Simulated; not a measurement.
# ZrS2 (model structure) sheet: optical absorption

Wanted: the polarisability per area and the absorbance of a ZrS2 (model structure) sheet. The structure is a model built here, which may or may not match a known phase.

Method: DFT, PBE, plane-wave PAW, default files, scalar-relativistic, independent-particle optical response without local fields.

## 1. The structure

The cell holds 3 atoms: 1 Zr and 2 S. Its edges and angles: a = 3.536 Å, b = 3.536 Å, c = 29.703 Å, α = 90.0°, β = 90.0°, γ = 120.0°. All Ti replaced by Zr in a single layer of TiS2. Vacuum lies along c. The height across the vacuum is the one that the program set for its solve, not the one typed.

## 2. Relaxation

The structure was built or cut out here, so it is relaxed before any spectrum is computed.

This step: DFT, PBE, plane-wave PAW, default files, scalar-relativistic, relaxation.

File input.yaml:

```yaml
crystal:
  lattice:
    - [3.53649189, 0.0, 0.0]
    - [-1.76824595, 3.06269182, 0.0]
    - [0.0, 0.0, 18.8475]
  atoms:
    - { symbol: Zr, position: [0.0, 0.0, 0.5] }
    - { symbol: S, position: [0.33333333, 0.66666667, 0.42170327] }
    - { symbol: S, position: [0.66666667, 0.33333333, 0.57829673] }
  periodic: [true, true, false]
kpoints:
  mp_grid: { grid: [9, 9, 1] }
scf:
  occupations: { method: fermi_dirac, width: 0.05 }
hamiltonian:
  xc: pbe
  pseudopotentials: { kind: paw }
output:
  forces: true
  stress: true
relax:
  f_tol: 0.02
  max_steps: 50
  cell: {}
```

Started as:

```sh
dft run input.yaml --threads 4 --pin off --max-ram 8192MiB --backend cpu --events-out ev --progress --plain --runs-dir out
```

Numbers of over 12 decimals in the logs are rounded to 6 here.

Log:

```text
Warning: crystal.periodic: the lattice vector that does not repeat stood 0.000° off the slab's normal, 18.848 Å along it as the deck builds it. The run solves the slab on a vector along the normal, 29.703 Å long, with every atom where it was (on the deck's vector they left 15.90 Å outside them, and the widest stretch free of ions among them is 1.48 Å). A fractional position that the run reports is one of the run's ce [...]
crystal.periodic: the lattice vector that does not repeat stood 0.000° off the slab's normal, 18.848 Å along it as the deck builds it. The run solves the slab on a vector along the normal, 29.703 Å long, with every atom where it was (on the deck's vector they left 15.90 Å outside them, and the widest stretch free of ions among them is 1.48 Å). A fractional position that the run reports is one of the run's cell, which [...]
Engine: dft, x86_64-unknown-linux-gnu
Pseudopotentials: kind: paw
Pseudopotential: Zr, paw, valence charge 12, recommended cutoff 420 eV (normal), Zr.paw
Pseudopotential: S, paw, valence charge 6, recommended cutoff 420 eV (normal), S.paw
Functional definition: PBE
  parameter kappa = 0.804
  parameter beta = 0.066725
  exchange = pbe_x(kappa = kappa, mu = beta*pi^2/3)
  correlation = pbe_c(beta = beta)
Crystal: 3 atoms, lattice volume = 321.716 Å³
Basis set: ecut = 420 eV, 6249 PW (Γ), exchange–correlation on 48×48×400 points (8 copies of the dense FFT grid, shifted against one another)
Bands: 16, of which v1, the nominal top of the filled ones, is band 12 counted from 1 (11 counted from 0)
Symmetry: 12 space group operations
Space group: P-3m1 (ITA 164), of the structure as read, at distance tolerance 6.9e-5 Å
k-points: 12 of 81
Non-local potential: Zr, projectors of the file, l = 0: 3, l = 1: 2, l = 2: 2, l = 3: 2
Non-local potential: S, projectors of the file, l = 0: 2, l = 1: 2, l = 2: 2
PAW form: soft (Blöchl's): semilocal exchange-correlation on the pseudo side does not see the compensation charge
PAW one-centre angular grid: Zr, 590 points (default); XC on 64 Gauss nodes
PAW one-centre angular grid: S, 110 points (default); XC on 64 Gauss nodes
Initial density: superposition of atomic densities (neutral atoms: chi_scale 0, normalization atom), corrected by the library's trained network
Initial wavefunctions: pseudopotential atomic-orbital guess
Functional: x = pbe(κ = 0.804, μ = 0.219515), c = pbe(β = 0.066725)
SCF iter   1: F=—  HF=-5992.507071 eV  |F-HF|=—  |Δ(HF+E_count)|=         —  Δρ=6.61e-4  dr2=1.59e-3  ethr=1.77e-3  ⟨swp⟩=12.2  Hψ=1731  notcnv=0
preconditioner: auto → none  [insulator: Δε(μ)=0.829 eV  Ē_g=8.043 eV  σ=0.050 eV  W_gap=1.00  n_scr=16 (ndim 8)  ℏωp=8.3 eV  f_vac=0.771  D(μ)=0.00/eV (n_scr^D=0)  ε∞_Penn≈2.1]
SCF iter   2: F=—  HF=-5992.506115 eV  |F-HF|=—  |Δ(HF+E_count)|=   9.55e-4  Δρ=3.03e-4  dr2=3.98e-4  ethr=6.61e-6  ⟨swp⟩=4.1  Hψ=676  notcnv=0
SCF iter   3: F=—  HF=-5992.506478 eV  |F-HF|=—  |Δ(HF+E_count)|=   3.63e-4  Δρ=2.11e-4  dr2=3.57e-4  ethr=1.66e-6  ⟨swp⟩=2.6  Hψ=308  notcnv=0
SCF iter   4: F=—  HF=-5992.506597 eV  |F-HF|=—  |Δ(HF+E_count)|=   1.18e-4  Δρ=9.67e-5  dr2=3.66e-5  ethr=1.49e-6  ⟨swp⟩=2.4  Hψ=270  notcnv=0
SCF iter   5: F=—  HF=-5992.506667 eV  |F-HF|=—  |Δ(HF+E_count)|=   7.03e-5  Δρ=2.51e-5  dr2=1.53e-6  ethr=1.52e-7  ⟨swp⟩=3.4  Hψ=376  notcnv=0
SCF iter   6: F=-5992.506694 eV  HF=-5992.506694 eV  |F-HF|=6.49e-8  |Δ(HF+E_count)|=   2.70e-5  Δρ=4.01e-6  dr2=3.99e-8  ethr=4.17e-10  ⟨swp⟩=5.8  Hψ=1181  notcnv=0
SCF 1 converged in 6 iterations: F = -5992.506694 eV  dr2 = 3.99e-8
  greatest PAW one-centre occupation: 0.995 electrons in one spin orbital (limit 2), on the Zr atom at site 0 (counted from 0), in its partial waves of l = 0
relax step   1: F+E_penalty+E_count = -5992.50669416 eV  Δ(F+E_penalty+E_count) = +0.000e0 eV  max|allowed force component| = 5.146e-1 eV/Å  Δτ_max = 0.0000 Å  P = +5.557 N/m  Ω = 321.716 Å³  fix = [c, alpha, beta]  reactions: c +0.000 N/m  (6 SCF iters, dr2 threshold 1.00e-7 eV, accepted)
Crystal: 3 atoms, lattice volume = 349.306 Å³
Basis set: ecut = 420 eV, 6855 PW (Γ), exchange–correlation on 48×48×400 points (8 copies of the dense FFT grid, shifted against one another)
Initial density: handed on by an earlier stage of this run
Initial wavefunctions: those handed on with the density
iter 1 solved again at ethr=4.77e-4 eV; its pass at ethr=3.10e-3 eV (dr2=1.14e-1 eV) is discarded
SCF iter   1: F=—  HF=-5992.666349 eV  |F-HF|=—  |Δ(HF+E_count)|=         —  Δρ=2.78e-3  dr2=1.17e-1  ethr=4.77e-4  ⟨swp⟩=2.1  Hψ=1803  notcnv=0
preconditioner: auto → none  [insulator: Δε(μ)=1.226 eV  Ē_g=7.728 eV  σ=0.050 eV  W_gap=1.00  n_scr=16 (ndim 8)  ℏωp=7.9 eV  f_vac=0.773  D(μ)=0.00/eV (n_scr^D=0)  ε∞_Penn≈2.1]
SCF iter   2: F=—  HF=-5992.676371 eV  |F-HF|=—  |Δ(HF+E_count)|=   1.00e-2  Δρ=3.67e-3  dr2=1.89e-1  ethr=4.77e-4  ⟨swp⟩=4.0  Hψ=467  notcnv=0
SCF iter   3: F=—  HF=-5992.641550 eV  |F-HF|=—  |Δ(HF+E_count)|=   3.48e-2  Δρ=7.43e-4  dr2=3.65e-3  ethr=4.77e-4  ⟨swp⟩=2.6  Hψ=363  notcnv=0
SCF iter   4: F=—  HF=-5992.641329 eV  |F-HF|=—  |Δ(HF+E_count)|=   2.21e-4  Δρ=2.51e-4  dr2=1.37e-4  ethr=1.52e-5  ⟨swp⟩=2.8  Hψ=396  notcnv=0
SCF iter   5: F=—  HF=-5992.641446 eV  |F-HF|=—  |Δ(HF+E_count)|=   1.18e-4  Δρ=6.88e-5  dr2=8.45e-6  ethr=5.69e-7  ⟨swp⟩=3.0  Hψ=381  notcnv=0
SCF iter   6: F=-5992.641453 eV  HF=-5992.641453 eV  |F-HF|=1.24e-8  |Δ(HF+E_count)|=   6.11e-6  Δρ=8.54e-6  dr2=2.12e-7  ethr=1.25e-9  ⟨swp⟩=5.8  Hψ=1162  notcnv=0
SCF 2 converged in 6 iterations: F = -5992.641453 eV  dr2 = 2.12e-7
relax step   2: F+E_penalty+E_count = -5992.64145250 eV  Δ(F+E_penalty+E_count) = -1.348e-1 eV  max|allowed force component| = 1.668e-1 eV/Å  Δτ_max = 0.0121 Å  P = -0.384 N/m  Ω = 349.306 Å³  energy of the carried Pulay correction = -6.303e-4 eV  fix = [c, alpha, beta]  reactions: c -0.000 N/m  (6 SCF iters, dr2 threshold 3.00e-7 eV, accepted)
Crystal: 3 atoms, lattice volume = 351.159 Å³
Basis set: ecut = 420 eV, 6879 PW (Γ), exchange–correlation on 48×48×400 points (8 copies of the dense FFT grid, shifted against one another)
iter 1 solved again at ethr=1.81e-5 eV; its pass at ethr=3.10e-3 eV (dr2=4.36e-3 eV) is discarded
SCF iter   1: F=—  HF=-5992.643350 eV  |F-HF|=—  |Δ(HF+E_count)|=         —  Δρ=6.61e-4  dr2=4.86e-3  ethr=1.81e-5  ⟨swp⟩=3.3  Hψ=1693  notcnv=0
preconditioner: auto → none  [insulator: Δε(μ)=1.262 eV  Ē_g=7.675 eV  σ=0.050 eV  W_gap=1.00  n_scr=16 (ndim 8)  ℏωp=7.9 eV  f_vac=0.773  D(μ)=0.00/eV (n_scr^D=0)  ε∞_Penn≈2.1]
SCF iter   2: F=—  HF=-5992.643718 eV  |F-HF|=—  |Δ(HF+E_count)|=   3.68e-4  Δρ=7.20e-4  dr2=6.85e-3  ethr=1.81e-5  ⟨swp⟩=2.9  Hψ=394  notcnv=0
SCF iter   3: F=—  HF=-5992.642381 eV  |F-HF|=—  |Δ(HF+E_count)|=   1.34e-3  Δρ=1.87e-4  dr2=1.05e-4  ethr=1.81e-5  ⟨swp⟩=2.9  Hψ=327  notcnv=0
SCF iter   4: F=—  HF=-5992.642458 eV  |F-HF|=—  |Δ(HF+E_count)|=   7.74e-5  Δρ=4.23e-5  dr2=6.34e-6  ethr=4.37e-7  ⟨swp⟩=3.4  Hψ=412  notcnv=0
SCF iter   5: F=—  HF=-5992.642457 eV  |F-HF|=—  |Δ(HF+E_count)|=   7.69e-7  Δρ=1.08e-5  dr2=4.83e-7  ethr=2.64e-8  ⟨swp⟩=3.5  Hψ=418  notcnv=0
SCF iter   6: F=-5992.642457 eV  HF=-5992.642457 eV  |F-HF|=2.50e-8  |Δ(HF+E_count)|=   7.73e-8  Δρ=4.12e-6  dr2=5.37e-8  ethr=1.25e-9  ⟨swp⟩=6.9  Hψ=901  notcnv=0
SCF 3 converged in 6 iterations: F = -5992.642457 eV  dr2 = 5.37e-8
relax step   3: F+E_penalty+E_count = -5992.64245707 eV  Δ(F+E_penalty+E_count) = -1.005e-3 eV  max|allowed force component| = 1.086e-1 eV/Å  Δτ_max = 0.0300 Å  P = +0.028 N/m  Ω = 351.159 Å³  energy of the carried Pulay correction = -6.708e-4 eV  fix = [c, alpha, beta]  reactions: c +0.000 N/m  (6 SCF iters, dr2 threshold 3.00e-7 eV, accepted)
[...]
relax step   4: F+E_penalty+E_count = -5992.64401910 eV  Δ(F+E_penalty+E_count) = -1.562e-3 eV  max|allowed force component| = 1.008e-3 eV/Å  Δτ_max = 0.0143 Å  P = -0.020 N/m  Ω = 349.478 Å³  energy of the carried Pulay correction = -6.341e-4 eV  fix = [c, alpha, beta]  reactions: c -0.000 N/m  (5 SCF iters, dr2 threshold 3.00e-7 eV, accepted)
Basis set: ecut = 420 eV, 6855 PW (Γ), exchange–correlation on 50×50×400 points (8 copies of the dense FFT grid, shifted against one another)
Initial wavefunctions: pseudopotential atomic-orbital guess (no wavefunctions were taken with the density)
iter 1 solved again at ethr=4.42e-8 eV; its pass at ethr=3.10e-3 eV (dr2=1.06e-5 eV) is discarded
SCF iter   1: F=—  HF=-5992.644823 eV  |F-HF|=—  |Δ(HF+E_count)|=         —  Δρ=4.04e-5  dr2=6.76e-7  ethr=4.42e-8  ⟨swp⟩=6.6  Hψ=2695  notcnv=0
preconditioner: auto → none  [insulator: Δε(μ)=1.224 eV  Ē_g=7.685 eV  σ=0.050 eV  W_gap=1.00  n_scr=16 (ndim 8)  ℏωp=7.9 eV  f_vac=0.772  D(μ)=0.00/eV (n_scr^D=0)  ε∞_Penn≈2.1]
SCF iter   2: F=—  HF=-5992.644839 eV  |F-HF|=—  |Δ(HF+E_count)|=   1.60e-5  Δρ=2.02e-5  dr2=1.82e-7  ethr=2.82e-9  ⟨swp⟩=3.0  Hψ=400  notcnv=0
SCF iter   3: F=—  HF=-5992.644861 eV  |F-HF|=—  |Δ(HF+E_count)|=   2.20e-5  Δρ=7.50e-6  dr2=6.33e-7  ethr=7.58e-10  ⟨swp⟩=3.2  Hψ=420  notcnv=0  recentre
SCF iter   4: F=—  HF=-5992.644862 eV  |F-HF|=—  |Δ(HF+E_count)|=   9.70e-7  Δρ=1.44e-6  dr2=1.16e-9  ethr=7.58e-10  ⟨swp⟩=2.9  Hψ=343  notcnv=0
SCF iter   5: F=—  HF=-5992.644862 eV  |F-HF|=—  |Δ(HF+E_count)|=   3.68e-7  Δρ=4.48e-7  dr2=4.14e-10  ethr=4.83e-12  ⟨swp⟩=3.2  Hψ=453  notcnv=0
SCF iter   6: F=—  HF=-5992.644862 eV  |F-HF|=—  |Δ(HF+E_count)|=   1.39e-8  Δρ=7.08e-8  dr2=2.01e-11  ethr=1.72e-12  ⟨swp⟩=2.5  Hψ=375  notcnv=0
SCF iter   7: F=-5992.644862 eV  HF=-5992.644862 eV  |F-HF|=4.06e-10  |Δ(HF+E_count)|=  4.13e-10  Δρ=1.88e-8  dr2=2.50e-12  ethr=1.00e-12  ⟨swp⟩=9.6  Hψ=1183  notcnv=0
SCF 5 converged in 7 iterations: F = -5992.644862 eV  dr2 = 2.50e-12
relax step   5: F+E_penalty+E_count = -5992.64486199 eV  Δ(F+E_penalty+E_count) = -8.429e-4 eV  max|allowed force component| = 1.618e-3 eV/Å  Δτ_max = 0.0000 Å  P = -0.013 N/m  Ω = 349.478 Å³  fix = [c, alpha, beta]  reactions: c -0.000 N/m  stress off target by 1.27e-2 N/m on what of the cell is left free  SCF on the basis re-selected at this cell (its energy is not comparable with the rows above)  (7 SCF iters)
basis re-selected at this cell: Δ(F+E_penalty+E_count) = -8.429e-4 eV, ΔP = +0.007 N/m vs the last step (what re-selecting the basis moved, of the pressure what is left beyond the Pulay correction that the steps carried, after the strain that the cell walked since its last selection, with what the two solves' SCF thresholds leave and, on support functions, any second-order correction that the steps lacked; it is no measure of the basis error at this ecutwfc). The dense FFT grid was sized anew with the basis: this SCF ran on 25×25×200 points, the steps before it on 24×24×200, so part of this shift can come from that change (see relax.cell in the input reference). [rest of the remark cut]
SCF converged after 7 iterations
Free energy (F): -5992.644862 eV
Harris-Foulkes:  -5992.644862 eV  (|F-HF|=4.06e-10)
Internal energy: -5992.644861 eV  (E = F + TS)
E sigma→0 (E₀):  -5992.644862 eV
Entropy (-TS):   -0.000001 eV (-0.000 meV/atom)
Fermi energy:    -5.886145 eV
--- Per-component energies (eV) ---
  E_band       = -485.744197
  E_kinetic    = 545.603392
  E_local      = -27963.333190  (includes V_loc(G=0)·N_el)
  E_nonlocal   = 134.490627
  E_hartree    = 13626.481573
  E_xc         = -356.422822
  E_vxc        = -366.330110  (∫ρ·V_xc dr)
  E_paw        = -4153.772985  (= ΣΔE_a)
  E_vpaw       = -89.138224  (= ΣTr[D̂ρ^β])
  E_aug_tail   = 0.000027  (compensation charges beyond the density's cutoff)
  E_ewald      = 12174.308517
  E_smearing   = -0.000001  (= −TS)
  E_closure    = 0.000000  (closes the sum)
  Σ components = -5992.644862   (vs F -5992.644862, Δ=0.00e0)
--- Forces (eV/Å), atoms counted from 1 ---
  atom   1  Zr     0.00000000     0.00000000     0.00000000
  atom   2  S      0.00000000     0.00000000     0.00161814
  atom   3  S     -0.00000000    -0.00000000    -0.00161814
  max |Σ_I F_I| component: 1.85e-17 eV/Å
--- 2D stress c σ (N/m, compression-positive) ---
       -0.012699      -0.000000       0.000000
       -0.000000      -0.012699       0.000000
        0.000000       0.000000      -0.000000
  P = ½ c Tr σ = -0.0127 N/m
--- Relaxed structure (4 steps of the walk, 4 accepted, 1 SCFs on fresh bases) ---
  F+E_penalty+E_count = -5992.64486199 eV   max|allowed force component| = 1.618e-3 eV/Å   (the final SCF, on the basis selected at the relaxed cell)
  cell:  # Å, volume = 349.4781 Å³
    - [3.685921, 3.0087269340080127e-9, 0]
    - [-1.842961, 3.192101, 0]
    - [0, 0, 29.702790]
  atoms:
    - { symbol: Zr, position: [0, 0, 0.317268] }
    - { symbol: S, position: [0.333333, 0.666667, 0.268523] }
    - { symbol: S, position: [0.666667, 0.333333, 0.366013] }
```

The job ended after 3.7 s (4 threads of Intel Xeon 6975P-C (Granite Rapids), shared host; peak memory 0.64 GiB).

With the open boundary the program solves in a cell lengthened to 29.7 Å along the normal; volumes below are of that cell.

Step by step:

```
step  energy less that of the first step (eV)  largest force component (eV/Å)  volume (Å³)
   1                                   0.0000                          0.5146       321.72
   2                                  -0.1348                          0.1668       349.31
   3                                  -0.1358                          0.1086       351.16
   4                                  -0.1373                          0.0010       349.48
  5*                                  -0.1382                          0.0016       349.48
```

Relaxation steps marked * repeat the geometry before them on a plane-wave basis chosen anew for their cell, so energy and pressure can jump there.

Forces are held to the 12 operations that the run works with; a distortion that breaks them can't arise in this run.

```
cell as run  before  after  change
      a (Å)   3.536  3.686  +4.2 %
      b (Å)   3.536  3.686  +4.2 %
```

The atoms that moved most (Å, along periodic axes as changes of fractional coordinates times the final cell, across vacuum about the mean position):

```
atom     dx     dy      dz  length
  S3  0.000  0.000  -0.028   0.028
  S2  0.000  0.000   0.028   0.028
```

The relaxed structure:

```
Zr S
1.0
     3.68592    0.00000    0.00000
    -1.84296    3.19210    0.00000
     0.00000    0.00000   29.70279
Zr S
1 2
Cartesian
  0.0000 0.0000 9.4238
  0.0000 2.1281 7.9759
  1.8430 1.0640 10.8716
```

The relaxation ends with a largest force component of 0.0016 eV/Å.

## 3. Ground state and bands

The self-consistent density comes first; it also tells whether there is a gap, which decides the occupations and the need for a Drude term.

This step: DFT, PBE, plane-wave PAW, default files, scalar-relativistic, ground state.

The cell differs from the one that the last finished run ended in (c 29.703 → 17.900 Å).

File input.yaml:

```yaml
crystal:
  lattice:
    - [3.6859212723, 3.0e-09, 0.0]
    - [-1.8429606388, 3.1921014567, 0.0]
    - [0.0, 0.0, 17.9]
  atoms:
    - { symbol: Zr, position: [0.0, 0.0, 0.5] }
    - { symbol: S, position: [0.3333333333, 0.6666666667, 0.4191141552] }
    - { symbol: S, position: [0.6666666667, 0.3333333333, 0.5808858448] }
kpoints:
  mp_grid: { grid: [8, 8, 1] }
  band_path:
    path:
      - [0.0, 0.0, 0.0]
      - [0.5, 0.0, 0.0]
      - [0.33333333, 0.33333333, 0.0]
      - [0.0, 0.0, 0.0]
    npoints: 20
scf:
  occupations: { method: fermi_dirac, width: 0.05 }
  n_extra_bands: 7
hamiltonian:
  xc: pbe
  pseudopotentials: { kind: paw }
output:
  forces: true
  stress: true
  populations: true
  write_bands: true
  write_density: true
  write_potential: true
  elf: true
  volumetric_format: npy
```

Log:

```text
[...]
Crystal: 3 atoms, lattice volume = 210.608 Å³
Basis set: ecut = 420 eV, 4115 PW (Γ), exchange–correlation on 50×50×240 points (8 copies of the dense FFT grid, shifted against one another)
Bands: 19, of which v1, the nominal top of the filled ones, is band 12 counted from 1 (11 counted from 0)
Symmetry: 12 space group operations
[...]
k-points: 10 of 64
[...]
SCF iter   1: F=—  HF=-5992.641797 eV  |F-HF|=—  |Δ(HF+E_count)|=         —  Δρ=8.96e-4  dr2=2.59e-3  ethr=1.77e-3  ⟨swp⟩=7.6  Hψ=1206  notcnv=0  defer=2
[...]
SCF iter   7: F=-5992.644033 eV  HF=-5992.644033 eV  |F-HF|=1.29e-8  |Δ(HF+E_count)|=   2.16e-6  Δρ=1.38e-6  dr2=3.18e-9  ethr=4.17e-10  ⟨swp⟩=18.8  Hψ=1619  notcnv=0
SCF 1 converged in 7 iterations: F = -5992.644033 eV  dr2 = 3.18e-9
[...]
NSCF: frozen V_eff on 61 k-points
SCF converged after 7 iterations
Free energy (F): -5992.644033 eV
[...]
Internal energy: -5992.644032 eV  (E = F + TS)
E sigma→0 (E₀):  -5992.644032 eV
Entropy (-TS):   -0.000001 eV (-0.000 meV/atom)
Fermi energy:    -1.553893 eV
[...]
--- Forces (eV/Å), atoms counted from 1 ---
  atom   1  Zr     0.00000000     0.00000000     0.00000000
  atom   2  S     -0.00000000     0.00000000     0.00264115
  atom   3  S      0.00000000     0.00000000    -0.00264115
  max |Σ_I F_I| component: 2.78e-17 eV/Å
--- Stress (GPa, compression-positive) ---
       -0.002623       0.000000       0.000000
       -0.000000      -0.002623       0.000000
        0.000000       0.000000      -0.005809
  P = ⅓ Tr σ = -0.0037 GPa (-0.037 kbar)
--- Band table (eV; the first three rows and the last of 10) ---
  k-point 0: bands = [... 8 lower, -4.7384, -2.9212, -2.1387, -2.1387, -0.4480, -0.4480, 0.4983, 3.0914, ... 3 higher]
  k-point 1: bands = [... 8 lower, -4.6476, -3.0312, -2.6218, -2.5153, -0.3760, 0.0239, 0.7071, 2.5001, ... 3 higher]
  k-point 2: bands = [... 8 lower, -4.4865, -4.3292, -2.9734, -2.5482, -0.5973, 0.6982, 1.1021, 2.4289, ... 3 higher]
  k-point 9: bands = [... 8 lower, -4.7277, -4.0123, -3.9545, -3.4823, 0.1086, 1.0178, 1.1328, 2.8858, ... 3 higher]
--- Löwdin populations: 3 sites ---
  site symbol       q [e]
     0     Zr     11.1736
     1      S      6.3450
     2      S      6.3450
  spilling = 0.005686 (of n_electrons = 24.000000)
```

It took 1.5 s on 4 threads; peak memory 0.51 GiB.

Numbers from this step:

| Quantity | Value |
| --- | --- |
| free energy | -5992.6440 eV |
| Fermi energy | -1.554 eV |
| gap by band count | 1.202 eV |
| electrons | 24 |
| symmetry operations | 12 |
| gap on the path | 1.202 eV |
| least direct gap on the path | 1.691 eV |

There is a gap, 1.20 eV on the path, so no carriers' term is needed.

The electronic bands at the labelled points (eV, zero at the Fermi level; v1 is the highest filled band, c1 the lowest empty one):

```
  point     v4     v3     v2     v1    c1    c2    c3    c4
      Γ  -3.18  -1.37  -0.58  -0.58  1.11  1.11  2.05  4.64
halfway  -2.93  -2.77  -1.42  -0.99  0.96  2.25  2.66  3.98
      M  -2.95  -2.75  -1.69  -1.51  0.62  2.78  3.06  4.99
halfway  -2.73  -2.64  -2.32  -1.76  1.28  2.72  2.78  4.48
      K  -3.62  -2.34  -2.34  -2.09  1.80  2.58  2.58  4.71
halfway  -3.19  -2.50  -2.07  -1.03  1.54  1.81  2.92  4.00
      Γ  -3.18  -1.37  -0.58  -0.58  1.11  1.11  2.05  4.64
```

Valence density in the ca plane at fractional y = 0.000, with atoms of Zr within 0.2 Å of it. It is the smooth field of the valence electrons, not physical close to the nuclei.

Ten steps, logarithmic in the rise over the least value, from '0' (0.0 e/Å³) to '9' (3.9 e/Å³), each cell a mean:
```
00000000000000000124899963210000000000000000
00000000000000001234688743211000000000000000
00000000000000012344445444321000000000000000
00000000000000012444433445432000000000000000
00000000000000012455433445432000000000000000
00000000000000012344433444431000000000000000
00000000000000001234566543321000000000000000
00000000000000001124799853210000000000000000
00000000000000000124899963110000000000000000
```
Atoms in or near the plane, at fractional coordinates: Zr at (0.50, 0.00).

Electrostatic potential energy in the ca plane at fractional y = 0.000, with atoms of Zr within 0.2 Å of it. With pseudopotentials it is smooth inside the atoms' cores, unlike the true potential.

Values in eV, 5 rows by 16 columns, each cell a mean:
```
  4   4   4   4   4   4   1 -23 -28  -1   4   4   4   4   4   4
  4   4   4   4   4   4   1  -5  -7   0   4   4   4   4   4   4
  4   4   4   4   4   4  -1  -1  -1  -1   3   4   4   4   4   4
  4   4   4   4   4   4   1 -10 -12   0   4   4   4   4   4   4
  4   4   4   4   4   4   0 -26 -30  -2   4   4   4   4   4   4
```
Atoms in or near the plane, at fractional coordinates: Zr at (0.50, 0.00).

(Continued in part 2 of 2.)

[Logs are printed without paths, hosts, clocks, repeated set-up lines and the standing remarks that a program may print on its own settings, such as how far it seeks lower states.]

[Hosts, paths, dates, database ids (printed as entryN), source tags and the programs' standing remarks are cut or masked in the printed files.]
